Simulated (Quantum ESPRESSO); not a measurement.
Computed results, one entry a study.

## ZnS (F-43m): what a setting does to the phonons

It takes space group F-43m (No. 216, cubic). The conventional cell has a = 5.298 Å, b = 5.298 Å, c = 5.298 Å, α = 90.00°, β = 90.00°, γ = 90.00°. Zn has 4 S at 2.29 Å nearest. S has 4 Zn at 2.29 Å nearest. Farther neighbours and most contacts between anions are not listed.

```xyz
2
Lattice="-2.6488 0.0000 2.6488 0.0000 2.6488 2.6488 -2.6488 2.6488 0.0000" Properties=species:S:1:pos:R:3 pbc="T T T"
Zn   -1.3244    1.3244    1.3244
S     0.0000    0.0000    0.0000
```

```yaml
method: DFT LDA, scalar-relativistic, plane waves, PseudoDojo norm-conserving pseudopotentials
program: Quantum ESPRESSO 7.5
settings_of_one_run: cutoff 84 Ry, 12×12×12 k-mesh, fixed occupations, response threshold 1.00e-18, field response on, q point (0, 0, 0)
notes: The database entry behind the starting cell differs from later determinations by our own check (about 0.1 % short). These are harmonic frequencies at zero temperature: anharmonic shifts and linewidths and thermal expansion are left out.
space_group_after_relaxation: F-43m
volume_per_atom: 18.6 Å³
gap_on_the_k_mesh: 2.12 eV
highest_optical_zone_centre_mode_no_lo_to_term: 291.2 cm⁻¹
highest_mode_moved_by_the_lo_to_term: 347.5 cm⁻¹
mean_high_frequency_dielectric_constant: 6.23
largest_born_charge_in_size_third_of_the_trace: 1.91 e
mean_static_dielectric_constant: 8.87
imaginary_optical_modes_at_the_zone_centre_no_q_mesh_in_this_session: none
shift_between_the_two_tightest_values_of_ecutwfc: 0 cm⁻¹
shift_between_the_two_tightest_values_of_k_divisions: 0.020 cm⁻¹
```

The step to the tightest k divisions moves no mode (acoustic ones at Γ apart) by more than 0.05 cm⁻¹, and from k divisions 3 on these modes hold within 1 cm⁻¹ of the tightest run. Over the series in k divisions the highest listed mode runs from 291.2 to 295.0 cm⁻¹ and the CPU time spans a factor of 5.4.

Measured cost of this study's runs, whether or not they are used above (LDA, ZnS, 2 atoms), on shared hosts:

| program | run | k-mesh | cutoff | hardware | runs | wall time |
| --- | --- | --- | --- | --- | --- | --- |
| Quantum ESPRESSO's pw.x | SCF | 2×2×2 to 16×16×16 | 29 Ry to 105 Ry | 8 MPI ranks of Arm Neoverse V2 | 23 | 1.5 to 19 s each |
| Quantum ESPRESSO's pw.x | cell relaxation | 10×10×10 | 101 Ry | 8 MPI ranks of Arm Neoverse V2 | 1 | 38 s |
| Quantum ESPRESSO's ph.x | phonons by linear response | 12×12×12 | 67 Ry to 105 Ry | 8 MPI ranks of Arm Neoverse V2 | 4 | 2.9 to 5.8 min each |
| Quantum ESPRESSO's dynmat.x | zone-centre modes, IR and Raman | 12×12×12 | 84 Ry | 1 thread of Arm Neoverse V2 | 2 | 0.51 to 0.54 s each |
| Quantum ESPRESSO's ph.x | phonons by linear response (altered settings) | 2×2×2 to 12×12×12 | 29 Ry to 84 Ry | 8 MPI ranks of Arm Neoverse V2 | 8 | 24 s to 2.2 min each |

Each time is that of one step. Some steps read the files of earlier runs, which need not all be listed here.

[Host names and launcher messages were left out of these logs when they were recorded.]

[Logs are printed without paths, hosts, clocks, repeated set-up lines and the standing remarks that a program may print on its own settings, such as how far it seeks lower states.]

[Hosts, paths, dates, database ids (printed as entryN), source tags and the programs' standing remarks are cut or masked in the printed files.]
